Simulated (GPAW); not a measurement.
# ZrB2: what the settings do to the optical spectrum, part 2 of 2

Aim: to see which settings the spectrum of ZrB2 depends on, and what each costs.

GPAW 26.7.0; DFT, PBE, plane-wave PAW (GPAW data sets), scalar-relativistic, RPA, optical limit.

So far. Step 2 (Ground state): There are states at the Fermi level within the smearing, so the occupations stay smeared and the carriers get a Drude term.

## Step 6: Local-field cutoff, 130 eV (continued)

The Im ε has structure finer than the step of the table below, so its rows give means over 0.5 eV, whole bins alone (the curve runs from 0.305 to 19.9 eV). Peaks (eV: height): base run 0.81: 35.1, 1.04: 35.6, 3.64: 15.5; local-field cutoff, 130 eV 0.81: 35.1, 1.04: 35.6, 3.64: 15.5.

The runs together. Im ε against photon energy; means over each step:

```
photon energy (eV)  base run  local-field cutoff, 130 eV
               1.0      31.3                        31.3
               1.5      21.8                        21.8
               2.0      20.8                        20.8
               2.5      17.9                        17.9
               3.0      12.4                        12.4
               3.5      13.2                        13.2
               4.0      11.5                        11.5
               4.5      10.2                        10.2
               5.0      8.27                        8.25
               5.5      8.36                        8.34
               6.0      6.92                        6.90
               6.5      6.84                        6.82
               7.0      8.29                        8.25
               7.5      8.35                        8.31
               8.0      7.16                        7.13
               8.5      8.29                        8.24
               9.0      6.47                        6.48
               9.5      5.71                        5.71
              10.0      5.57                        5.60
              10.5      4.47                        4.49
              11.0      3.30                        3.31
              11.5      2.45                        2.45
              12.0      2.41                        2.41
              12.5      1.99                        1.99
              13.0      1.74                        1.74
              13.5      1.60                        1.60
              14.0      1.41                        1.41
              14.5      1.09                        1.10
              15.0      1.12                        1.12
              15.5     0.939                       0.942
              16.0     0.835                       0.838
              16.5     0.638                       0.640
              17.0     0.600                       0.602
              17.5     0.530                       0.530
              18.0     0.570                       0.570
              18.5     0.550                       0.551
              19.0     0.457                       0.457
              19.5     0.409                       0.409
```

## Step 7: Carrier damping, 0.4 eV

The Drude term's damping is changed.

Contents of df.py:

```python
from gpaw.response.df import DielectricFunction

df = DielectricFunction('full.gpw', frequencies={'type': 'nonlinear', 'domega0': 0.03, 'omega2': 8},
                        ecut=80,
                        eta=0.1,
                        nbands=27,
                        rate=0.4,
                        txt='df.txt')
for direction in ['x']:
    df.get_dielectric_function(xc='RPA', direction=direction, filename=f'df_{direction}.csv')
```

Run with:

```
$ OMP_NUM_THREADS=1 python df.py
```

Numbers of over 12 decimals in the logs are rounded to 6 here.

Log:

```text
Using integrator: PointIntegrator
NonLinearFrequencyDescriptor(from 0.000 to 77.986 eV, 517 points)
Nonperiodic BCs:  [False False False]
Using integrator: PointIntegrator
NonLinearFrequencyDescriptor(from 0.000 to 77.986 eV, 517 points)
Nonperiodic BCs:  [False False False]
Using integrator: PointIntegrator

Calculating chi0 body with:
    Ground state adapter containing:
    Number of spins: 1
    Number of kpoints: 3888
    Number of irreducible kpoints: 259
    Number of completely occupied states: 8
    Number of partially occupied states: 12

[...]
Integral kind: spectral function wings

Calculating drude chi0 with:
    Number of frequency points:517
    Plasma frequency decay rate: 0.4 eV

    Ground state adapter containing:
    Number of spins: 1
    Number of kpoints: 3888
    Number of irreducible kpoints: 259
    Number of completely occupied states: 8
    Number of partially occupied states: 12

Symmetries of q_c:
    Direct symmetries (Uq -> q): 24
    Indirect symmetries (TUq -> q): 0
In total 24 allowed symmetries.

259 groups of equivalent kpoints. 93.338477% reduction.

Integral kind: intraband
Plasma frequency:
[[5.68-0.j 0.  +0.j 0.  +0.j]
 [0.  +0.j 5.68-0.j 0.  +0.j]
 [0.  +0.j 0.  +0.j 3.45+0.j]]
```

It took 16 s on 1 thread of Intel Xeon Platinum 8375C at 2.90GHz (Ice Lake), shared host; peak memory 0.31 GiB.

The runs together. Im ε against photon energy; read off at these points:

```
photon energy (eV)  base run  carrier damping, 0.4 eV
              0.50      52.6                        -
              1.00      33.9                        -
              1.08      37.2                        -
              1.50      24.1                     28.9
              2.00      19.6                     21.8
              2.17      25.0                     26.8
              2.50      17.4                     18.5
              3.00      11.3                     12.0
              3.18      14.6                     15.2
              3.50      12.0                     12.4
              4.00      10.2                     10.5
              4.50      8.99                     9.20
              5.00      7.75                     7.90
              5.50      8.23                     8.34
              6.00      7.46                     7.55
              6.50      7.31                     7.38
              7.00      7.62                     7.67
              7.50      7.34                     7.39
              8.00      7.02                     7.06
              8.50      7.34                     7.37
              9.00      7.01                     7.04
              9.50      6.13                     6.16
             10.00      6.62                     6.63
             10.50      5.32                     5.33
             11.00      3.74                     3.75
             11.50      3.49                     3.50
             12.00      3.03                     3.04
             12.50      2.37                     2.38
             13.00      2.35                     2.36
             13.50      2.07                     2.08
             14.00      1.66                     1.67
             14.50      1.40                     1.41
             15.00      1.15                     1.15
             15.50      1.08                     1.09
             16.00     0.946                    0.950
             16.50     0.829                    0.833
             17.00     0.793                    0.797
             17.50     0.691                    0.695
             18.00     0.638                    0.641
             18.50     0.587                    0.590
             19.00     0.525                    0.528
             19.50     0.402                    0.405
```

## Step 8: Results

In words: The carriers' damping of 0.1 eV is typed, not computed; it shapes the response at the lowest energies. In this version of GPAW the matrix elements of the optical limit are incomplete, which can lower ε − 1 by up to a tenth where first-row anions or d states rule, and shift it by more in d metals. GPAW's carrier term has the form −ωp²/(ω + i·rate)², which damps like twice the rate and fails at low energy, so the curves leave the lowest energies out. In the base run the sum runs over mesh points 0.15 Å⁻¹ apart with no interpolation, so peaks are partly noise of the mesh, and the Drude plasma energy, a sum over the Fermi surface, isn't converged. Besides steps told in other documents, this task had 1 step that the program refused or didn't finish; those not told in a step above aren't shown.

[Machine, clock and banner lines and Python warnings are left out of the logs.]

[Logs are printed without paths, hosts, clocks, repeated set-up lines and the standing remarks that a program may print on its own settings, such as how far it seeks lower states.]

[Hosts, paths, dates, database ids (printed as entryN), source tags and the programs' standing remarks are cut or masked in the printed files.]
